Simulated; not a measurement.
# V_Li (site 1) (+1) in a 88-atom cell of Li5SbO5 (C2/m), part 2 of 3

One charge state (+1) of a vacancy in Li5SbO5 (C2/m), run in a cell of 88 host atoms with 1 Li taken out.

Plane-wave PAW DFT, PBEsol; relaxation and single points of a defect supercell at fixed charge in a uniform background.

So far: The structure; Relaxing the atoms, PBEsol.

## 2. Relaxing the atoms, PBEsol (continued)

Level of this step: plane-wave PAW DFT, PBEsol; relaxation of all atoms of a defect supercell at fixed charge in a uniform background.

Relaxation path:

```
step  energy less that of the first step (eV)  largest force component (eV/Å)
   1                                   0.0000                          2.2804
   2                                  -0.8792                          0.7339
   3                                  -1.0940                          0.2842
   4                                  -1.1870                          0.1128
   5                                  -1.1946                          0.0542
   6                                  -1.1976                          0.0351
   7                                  -1.1985                          0.0258
   8                                  -1.1991                          0.0209
   9                                  -1.1993                          0.0151
  10                                  -1.1995                          0.0063
```

The atoms that moved most (Å, from the sites as typed, ahead of the random displacement, the mean shift of all atoms taken out):

```
atom      dx      dy      dz  length
 O84   0.132  -0.002  -0.129   0.184
 O86  -0.125   0.074   0.057   0.156
 O63   0.059   0.003   0.136   0.149
 O66   0.025  -0.145   0.010   0.147
 O19   0.145  -0.003   0.009   0.145
 O41  -0.046  -0.002  -0.135   0.142
 O44   0.025   0.139   0.009   0.142
 O52  -0.034   0.002  -0.122   0.127
```

The largest force component ends at 0.0063 eV/Å, within the tolerance of 0.02 eV/Å. The energy fell by 1.20 eV, counted from the randomly displaced start.

Neighbours of the ideal centre at the end:

```
atom  distance (Å)
 O73         2.088
 O66         2.197
 O44         2.199
 O86         2.209
 O84         2.391
Li47         2.546
Li25         2.558
Li60         2.572
Li38         2.607
```

## 3. Single point

Defect states can disperse in a cell of this size, so the energy is taken again at a 2×2×2 shifted mesh, on the relaxed structure. This run also reports how far each state near the gap is spread, and the spin density at the nuclei.

The sampling is now a 2×2×2 shifted mesh.

Input file qp1_M2.point/input.yaml:

```yaml
crystal:
  checkpoint: "../qp1_M2.relax.run"
  host: checkpoint
total_charge: 1
basis:
  ecutwfc: 420
  xc_grid: 2
hamiltonian:
  xc: pbesol
kpoints:
  mp_grid: { grid: [2, 2, 2], shift: [0.5, 0.5, 0.5] }
magnetization:
  spin_polarized: true
  initial_magnetization: 2
  spin_locking: { lock_magnetization: hard }
scf:
  occupations: { method: fermi_dirac, width: 0.01 }
  max_iter: 80
output:
  forces: true
  eigenvalues: true
  charged_corrections:
    epsilon: [3.28, 3.42, 3.24]
    static_epsilon: [[14.06, 0.0, 0.71], [0.0, 11.71, 0.0], [0.71, 0.0, 10.3]]
    defect_position: [0.655726, 0.655726, 0.569986]
  eigenstates: { localisation: true }
  populations: true
  efg: {}
  band_densities: [{ bands: [v1, v1] }, { bands: [c1, c1] }]
  write_density: true
  write_potential: true
  volumetric_format: npy
checkpoint:
  read: "../qp1_M2.relax.run"
  write: "../qp1_M2.point.run"
  compress: false
  write_wavefunctions: false
  write_every: 100000
```

Started as:

```
$ dft run input.yaml --threads 4 --pin off --max-ram 7536MiB --backend cpu --events-out ev --progress --plain --runs-dir out
```

Numbers of over 12 decimals in the logs are rounded to 6 here.

The log of the run:

```text
[...]
crystal.checkpoint: the structure is that of <dir>, a `relax` run, at its step 10: its result, under pbesol at a charge of 1 e; 87 atoms read, 0 with a starting moment; crystal.structure_sha256 for this input is
Sb: output.efg is read without spin–orbit coupling, which moves field gradients at and beside such atoms by some per cent and up to a factor of two; PAW files take it under magnetization.noncollinear and magnetization.spin_orbit
[...]
Crystal: 87 atoms, lattice volume = 855.080 Å³
Basis set: ecut = 420 eV, 16739 PW (Γ), exchange–correlation on 144×144×160 points (8 copies of the dense FFT grid, shifted against one another)
Bands: 326, of which v1, the nominal top of the filled ones, is band 238 counted from 1 (237 counted from 0)
Symmetry: 1 space group operations
[...]
k-points: 4 of 8 (time reversal used)
[...]
Stability of the state it starts from, as read at its close in the collinear treatment: not read negative (Ritz values of 1 − χ₀K, real part plus size of imaginary part, from 0.95 to 0.99, by its mixing steps under no symmetry); [...]
Starting moments: Σ|m| = 2 μB on 87 of 87 sites; this step starts from the density that it was given
[...]
iter 1 solved again at ethr=3.66e-5 eV; its pass at ethr=3.10e-3 eV (dr2=1.74e-1 eV) is discarded
SCF iter   1: F=—  HF=-81682.342620 eV  |F-HF|=—  |Δ(HF+E_count)|=         —  Δρ=3.95e-3 (↑4.40e-4 ↓3.95e-3)  dr2=1.74e-1  dr2_m=3.02e-2  M=2.000 μB ∫|m|=2.212 μB  β_m=0.30  ethr=3.66e-5  ⟨swp⟩=14.8  Hψ=23190  notcnv=0  defer=24
[...]
spin=Collinear: Kerker preconditioning applied to the charge; magnetization (m = ρ↑ − ρ↓) channel mixes plain (no charge-response kernel on spin).
SCF iter   2: F=—  HF=-81682.334175 eV  |F-HF|=—  |Δ(HF+E_count)|=   8.45e-3  Δρ=2.35e-3 (↑5.91e-4 ↓2.35e-3)  dr2=4.00e-2  dr2_m=1.11e-2  M=2.000 μB ∫|m|=2.204 μB  β_m=0.34  ethr=3.65e-5  ⟨swp⟩=2.0  Hψ=3167  notcnv=0  defer=168
[...]
SCF iter  24: F=-81682.329086 eV  HF=-81682.329086 eV  |F-HF|=2.11e-9  |Δ(HF+E_count)|=  5.82e-11  Δρ=4.04e-7 (↑1.58e-7 ↓4.04e-7)  dr2=3.48e-9  dr2_m=3.38e-10  M=2.000 μB ∫|m|=2.201 μB  ethr=2.02e-12  ⟨swp⟩=5.8  Hψ=9683  notcnv=0
SCF 1 converged in 24 iterations: F = -81682.329086 eV  dr2 = 3.48e-9
[...]
SCF converged after 24 iterations
[...]
Magnetization: 2.0000 μB (239.0000 up, 237.0000 down)
Absolute magnetization: 2.2018 μB (∫|ρ↑−ρ↓|, with the PAW one-centre terms)
[...]
Per-site moments (μB) at R_I (Å): [(-0.000136301, 0.793610), (1.792844158039131e-5, 0.802395), (0.000803679, 0.823187), [... 84 left out ...]
Free energy (F): -81682.329086 eV
[...]
Internal energy: -81682.315685 eV  (E = F + TS)
E sigma→0 (E₀):  -81682.322386 eV
Entropy (-TS):   -0.013401 eV (-0.154 meV/atom)
Fermi energy:    4.756392 (↑ 6.456294, ↓ 4.756392) eV
[...]
--- Forces (eV/Å), atoms counted from 1 ---
  atom   1  Li    -0.00456488    -0.00091051     0.01638574
  atom   2  Li    -0.00719257     0.00102666     0.00744747
  [... 22 atoms left out ...]
  atom  25  Li    -0.00289422     0.02114762     0.01358971
  [... 12 atoms left out ...]
  atom  38  Li     0.02859327    -0.00768476    -0.01890396
  [... 5 atoms left out ...]
  atom  44  O      0.05461296    -0.01502377    -0.02530726
  [... 2 atoms left out ...]
  atom  47  Li     0.01014430    -0.01320306     0.02605660
  [... 12 atoms left out ...]
  atom  60  Li     0.04137455    -0.00379947    -0.01049279
  [... 5 atoms left out ...]
  atom  66  O      0.03879240     0.00823321    -0.01031359
  atom  67  Li     0.00300088    -0.00557664     0.01293951
  [... 5 atoms left out ...]
  atom  73  O     -0.05634158     0.00483598     0.03229995
  [... 10 atoms left out ...]
  atom  84  O     -0.02116588     0.01357090     0.01373315
  [... 1 atom left out ...]
  atom  86  O     -0.05579242    -0.00499574    -0.07370933
  [... 1 atom left out ...]
  max |Σ_I F_I| component: 3.08e-5 eV/Å
--- PAW observables at the nuclei: V_zz in 10²¹ V/m², potentials from the cell's mean, atoms counted from 1 ---
  [... 48 lines on atoms farther from the defect left out ...]
  atom  25  Li V_zz =    -0.107840   η = 0.5615   by run symmetry: allowed
            electrostatic potential = -169.326014 V   contact ρ = 93.022092 e/Å³   contact ρ_s (e/Å³): all electrons -0.003958, valence -0.003889
  [... 24 lines on atoms farther from the defect left out ...]
  atom  38  Li V_zz =    -0.142766   η = 0.2808   by run symmetry: allowed
[...]
atom  44  O  V_zz =    +7.918770   η = 0.1864   by run symmetry: allowed
[...]
atom  47  Li V_zz =    -0.120952   η = 0.3773   by run symmetry: allowed
[...]
atom  60  Li V_zz =    +0.069615   η = 0.5800   by run symmetry: allowed
[...]
atom  66  O  V_zz =    +7.799789   η = 0.1848   by run symmetry: allowed
[...]
atom  67  Li V_zz =    -0.102985   η = 0.5168   by run symmetry: allowed
[...]
atom  73  O  V_zz =    +7.274591   η = 0.1995   by run symmetry: allowed
[...]
atom  84  O  V_zz =   +10.169849   η = 0.1337   by run symmetry: allowed
[...]
atom  86  O  V_zz =    +6.434142   η = 0.6368   by run symmetry: allowed
[...]
--- Charged-cell corrections in eV (Makov–Payne, q = +1.000 e, ε = [3.280, 3.420, 3.240] of the electrons, [[14.060, 0.000, 0.710], [0.000, 11.710, 0.000], [0.710, 0.000, 10.300]] with the ions) ---
[...]
F Makov-Payne    = n/a  (the rows are of the electrons' constant alone; dft place-levels tells what screens the charge)
[...]
--- Band table (eV; the first three rows and the last of 8) ---
[...]
[... further k-points left out ...]
--- Löwdin populations: 87 sites ---
  site symbol       q [e]    m [muB]
     0     Li      2.2559    -0.0011
     1     Li      2.2419    -0.0012
  [... 22 atoms left out ...]
    24     Li      2.2590    -0.0014
  [... 12 atoms left out ...]
    37     Li      2.2551    -0.0014
  [... 5 atoms left out ...]
    43      O      7.0234     0.0822
  [... 2 atoms left out ...]
    46     Li      2.2594    -0.0015
  [... 12 atoms left out ...]
    59     Li      2.2532    -0.0016
  [... 5 atoms left out ...]
    65      O      7.0254     0.0872
    66     Li      2.2534    -0.0014
  [... 5 atoms left out ...]
    72      O      6.9988     0.1158
  [... 10 atoms left out ...]
    83      O      6.9132     0.0875
  [... 1 atom left out ...]
    85      O      6.9630     0.1759
  [... 1 atom left out ...]
  spilling = 0.009205 (of n_electrons = 476.000000)
--- Band densities, each state counted as filled ---
  window                                       electrons  max residual (eV)  cut levels
  bands: [v1, v1]                    1.000000 + 1.000000             4.2e-7           0
  bands: [c1, c1]                    1.000000 + 1.000000             5.1e-5           0
```

Run time: 7.2 min. Hardware: 4 threads of Arm Neoverse V1, shared host; peak memory 5.6 GiB; 28 min of CPU time.

In the SCF lines HF is the Harris–Foulkes energy and dr2 the Hartree energy of the density residual, in eV; the loop may stop once dr2 is under the threshold and the program's other checks hold. Hψ counts applications of the Hamiltonian.

Under PBEsol at a 2×2×2 shifted mesh the largest force component on this structure is 0.10 eV/Å, so it isn't at rest in these settings.

From eigenstates.tsv, first k-point; energies on the run's zero. The participation number counts the atoms that a state is spread over, of 87; bands count from 0.

```
spin  band  energy (eV)  occupation  participation  largest share on  share
down   231        4.673        1.00           29.2                O8   0.07
down   232        4.687        1.00           20.3               O30   0.09
down   233        4.705        0.99           18.2               O74   0.12
down   234        4.715        0.98           19.8               O21   0.10
down   235        4.736        0.89           21.6               O19   0.09
down   236        4.761        0.39           31.8               O63   0.06
down   237        4.773        0.15           36.2               O86   0.05
down   238        4.880        0.00           14.4               O19   0.13
down   239        8.452        0.00           59.3              Sb72   0.04
down   240        8.808        0.00           49.2              Sb17   0.05
down   241        8.849        0.00           44.4              Sb72   0.05
  up   233        4.602        1.00           19.2               O21   0.10
  up   234        4.631        1.00           17.9               O74   0.12
  up   235        4.644        1.00           12.8               O30   0.13
  up   236        4.668        1.00           36.1               O44   0.05
  up   237        4.698        1.00           33.5                O7   0.05
  up   238        4.703        1.00           28.2               O75   0.06
  up   239        8.423        0.00           59.5              Sb72   0.04
  up   240        8.772        0.00           50.7              Sb82   0.05
  up   241        8.818        0.00           46.1              Sb72   0.05
  up   242        9.072        0.00           43.9              Sb61   0.05
  up   243       10.009        0.00           26.2              Li13   0.09
```

Löwdin populations of the atoms near the centre, and their excess over far atoms of the same element, which can also hold differences between inequivalent host sites (the log counts sites from 0):

```
atom  distance from the centre (Å)  electrons  excess
 O73                          2.09      6.999  -0.033
 O66                          2.20      7.025  -0.007
 O44                          2.20      7.023  -0.009
 O86                          2.21      6.963  -0.069
 O84                          2.39      6.913  -0.119
Li47                          2.55      2.259   0.003
Li25                          2.56      2.259   0.003
Li60                          2.57      2.253  -0.003
```

The largest moments in the atoms' spheres: O86 0.14, O19 0.12, O9 0.10, O73 0.10, O22 0.09, O84 0.08 μB.

Contact couplings A = (2/3) μ0 ge μB gN μN ρs / (2S h), for each element's most abundant magnetic isotope:

```
atom  isotope  distance from the centre (Å)  contact spin density (e/Å³)  A (MHz)
Sb82    121Sb                          2.84                       -0.757    -60.4
Sb61    121Sb                          2.98                       -0.464    -37.1
Sb39    121Sb                          2.98                       -0.462    -36.9
Sb72    121Sb                          6.32                       -0.393    -31.3
Sb17    121Sb                          4.93                       -0.321    -25.6
Sb28    121Sb                          5.13                       -0.231    -18.5
Sb50    121Sb                          5.14                       -0.211    -16.8
 Sb6    121Sb                          6.90                       -0.195    -15.5
 O86      17O                          2.21                       0.0455     -2.0
Li79      7Li                          4.24                      -0.0155     -2.0
```

Spin density in the ab plane at fractional z = 0.570, through the centre, with atoms of Li and O within 0.45 Å of it.

Values in units of 1e-2 e/Å³, 13 rows by 16 columns, each cell a mean:
```
 0.0  0.0  0.0  0.0  0.0  1.7  6.0  1.4  0.0 -0.1  0.0  0.0  0.0  0.4  1.9  0.5
 0.3  0.0  0.0  0.0  0.0  0.0  0.9  4.2  0.9 -0.1  0.0  0.0  0.0  0.0  0.4  1.4
 0.1  0.0  0.0  0.3  0.2  0.0  0.0  0.2  0.4  0.1  0.0  0.4  0.5  0.1  0.0  0.1
 0.0  0.0  0.0  0.1  0.3  0.1  0.0  0.0  0.0  0.0  0.0  0.1  0.5  0.3  0.0  0.0
 0.0  0.0  0.0  0.0  0.0  0.0 -0.1 -0.1  0.1  0.0  0.0  0.0  0.0  0.0 -0.1  0.0
 0.0  0.1  0.0  0.0  0.0  0.0 -0.1 -0.2 -0.1  0.2  0.0  0.0  0.1  0.2  0.0 -0.1
-0.1  0.0  0.0  0.0  0.1  0.9  1.7  0.1 -0.1 -0.1  0.0  0.0  0.1  1.3  2.6  0.1
 0.9 -0.1 -0.1  0.0  0.0  0.7  8.5  4.5  0.1 -0.1 -0.1  0.0  0.0  0.3  4.0  5.0
 3.3  0.2  0.0  0.6  0.3  0.0  0.6  2.0  0.3  0.0  0.1  0.5  0.3  0.0  0.1  2.7
 0.3  0.2  0.0  0.8  1.9  0.4  0.0  0.0  0.1  0.0  0.0  0.5  1.6  0.3  0.0  0.0
 0.0  0.0  0.0  0.0  0.4  0.4  0.0  0.0  0.0  0.0  0.0  0.0  0.2  0.3  0.0  0.0
 0.0  0.0  0.0  0.0  0.1  0.0 -0.1 -0.1  0.0  0.0  0.0  0.0  0.0  0.0  0.0  0.0
 0.0  0.1  0.0  0.0  0.5  3.0  1.4 -0.1  0.0  0.0  0.0  0.0  0.0  0.3  0.1  0.0
```
Columns run along a (10.5 Å), rows up along b (10.5 Å). Atoms in or near the plane, at fractional coordinates: Li at (0.15, 0.15), O at (0.43, 0.43), Li at (0.15, 0.66), O at (0.41, 0.95), Li at (0.66, 0.16), O at (0.95, 0.41), O at (0.93, 0.93).

Electrostatic potential energy in the ab plane at fractional z = 0.570, through the centre, with atoms of Li and O within 0.45 Å of it. With pseudopotentials it is smooth inside the atoms' cores, unlike the true potential.

Ten even steps from '_' (-29 eV) to '@' (12 eV), each cell a mean:
```
==----**%%@@@@@@@@##..____====----==##%%@@@@@@@@**..__--++
**++++++##%%@@@@@@@@**____..++**====**%%@@@@@@@@%%--____::
++%%####%%%%@@@@@@@@@@##::..++%%######%%%%@@@@@@@@%%==____
**%%%%%%%%@@@@@@@@@@@@@@@@%%%%@@@@%%%%%%@@@@@@@@@@@@@@##==
@@@@@@@@@@@@@@@@@@@@@@@@@@@@@@@@@@@@@@@@@@@@@@@@@@@@@@@@@@
@@%%##%%%%@@@@@@@@@@@@@@@@@@@@@@@@@@@@@@@@@@@@@@@@@@@@@@@@
@@%%++==++##@@@@@@@@@@@@@@@@@@@@@@@@@@@@@@@@@@@@@@@@@@@@@@
@@%%**::__--##@@@@@@%%%%%%%%@@@@@@@@@@@@@@@@@@@@@@%%%%%%@@
%%@@%%++..__==%%@@@@%%######%%@@@@@@@@@@@@@@@@@@%%%%######
**%%%%%%**====##%%@@%%##++==++##%%@@@@@@@@@@@@@@@@%%**====
--++##%%@@%%##%%%%@@%%%%++--::--**%%@@@@@@@@@@@@@@%%**==::
::--++##%%@@@@@@@@%%++++**==--::--**%%@@@@@@@@@@@@%%##**--
------**%%@@@@@@@@%%--__..++++----==##%%@@@@@@@@@@==..--++
**++++**##%%@@@@@@@@**______++**++++**%%@@@@@@@@@@++____..
--######%%%%@@@@@@@@@@**..__::########%%%%@@@@@@@@%%==____
::##%%%%%%%%@@@@@@@@@@@@%%++++%%@@%%%%%%%%%%@@@@@@@@@@**::
%%%%@@@@@@@@%%%%%%@@@@@@@@@@@@@@@@@@@@@@%%**##%%@@@@@@@@%%
@@%%%%%%%%@@@@%%##%%@@@@@@@@@@%%%%##%%@@@@##++**@@@@@@@@@@
@@%%++==**%%@@@@%%%%@@@@@@@@@@%%##====**%%@@####%%@@@@@@@@
@@%%**::..==##@@@@@@%%%%%%%%@@@@%%==....++%%@@@@%%%%%%%%@@
%%%%%%++....==%%@@@@%%######%%%%@@##--__::**%%@@%%%%######
**##%%%%**====##%%@@%%##++==++##%%%%%%++--++%%@@@@%%**====
--++##%%%%%%##%%%%%%%%##++----==**%%%%%%%%##%%@@@@%%**==--
::--++##%%@@@@@@@@**::--**==::::--**%%@@@@@@@@@@##++****--
```
Columns run along a (10.5 Å; values clipped at the 3rd and 97th percentile), rows up along b (10.5 Å). Atoms in or near the plane, at fractional coordinates: Li at (0.15, 0.15), O at (0.43, 0.43), Li at (0.15, 0.66), O at (0.41, 0.95), Li at (0.66, 0.16), O at (0.95, 0.41), O at (0.93, 0.93).

Valence density in the ab plane at fractional z = 0.570, through the centre, with atoms of Li and O within 0.45 Å of it. It is the smooth field of the valence electrons, not physical close to the nuclei.

Values in e/Å³, 13 rows by 16 columns, each cell a mean:
```
0.7 0.6 0.3 0.1 0.1 1.4 4.9 2.2 0.8 0.6 0.3 0.1 0.1 1.0 4.3 2.4
1.0 0.2 0.2 0.2 0.1 0.1 1.2 2.1 0.6 0.2 0.2 0.2 0.1 0.1 1.5 3.4
0.4 0.2 0.1 0.3 0.3 0.1 0.1 0.2 0.2 0.1 0.1 0.3 0.4 0.1 0.1 0.3
0.1 0.7 1.2 0.2 0.3 0.3 0.1 0.1 0.0 0.0 0.0 0.1 0.3 0.3 0.1 0.1
0.3 0.4 4.4 1.6 0.1 0.2 0.2 0.3 0.2 0.1 0.0 0.0 0.1 0.2 0.2 0.3
0.8 0.4 0.2 0.4 0.2 0.3 0.3 0.7 0.8 0.3 0.1 0.0 0.1 0.2 0.3 0.7
1.1 0.6 0.2 0.1 0.2 1.2 2.5 1.0 1.0 0.6 0.2 0.1 0.1 0.6 1.6 1.0
1.0 0.4 0.2 0.1 0.1 0.5 3.8 3.9 0.8 0.4 0.3 0.1 0.1 0.3 3.0 4.4
1.4 0.3 0.2 0.4 0.3 0.1 0.4 1.3 0.8 0.2 0.3 0.6 0.4 0.1 0.3 1.9
0.2 0.3 0.1 0.3 0.7 0.4 0.1 0.1 0.2 0.2 0.2 0.6 1.3 0.5 0.1 0.1
0.1 0.9 3.9 0.5 0.2 0.3 0.2 0.1 0.1 0.7 4.0 0.7 0.4 0.5 0.2 0.1
0.4 0.3 1.8 1.5 0.2 0.2 0.3 0.5 0.4 0.2 1.5 1.5 0.1 0.2 0.3 0.5
1.1 0.6 0.2 0.1 0.3 1.3 1.1 0.8 1.1 0.6 0.2 0.1 0.2 0.7 0.8 0.8
```
Columns run along a (10.5 Å), rows up along b (10.5 Å). Atoms in or near the plane, at fractional coordinates: Li at (0.15, 0.15), O at (0.43, 0.43), Li at (0.15, 0.66), O at (0.41, 0.95), Li at (0.66, 0.16), O at (0.95, 0.41), O at (0.93, 0.93).

[end of part 2 of 3]

[Logs are printed without paths, hosts, clocks, repeated set-up lines and the standing remarks that a program may print on its own settings, such as how far it seeks lower states.]

[Hosts, paths, dates, database ids (printed as entryN), source tags and the programs' standing remarks are cut or masked in the printed files.]

[A defect's name tells the site on which it was built; relaxed atoms can leave that site.]

[For some hosts the program warned that the k-mesh of the response run may be too coarse for force constants and the static dielectric constant; such warnings are not shown here.]
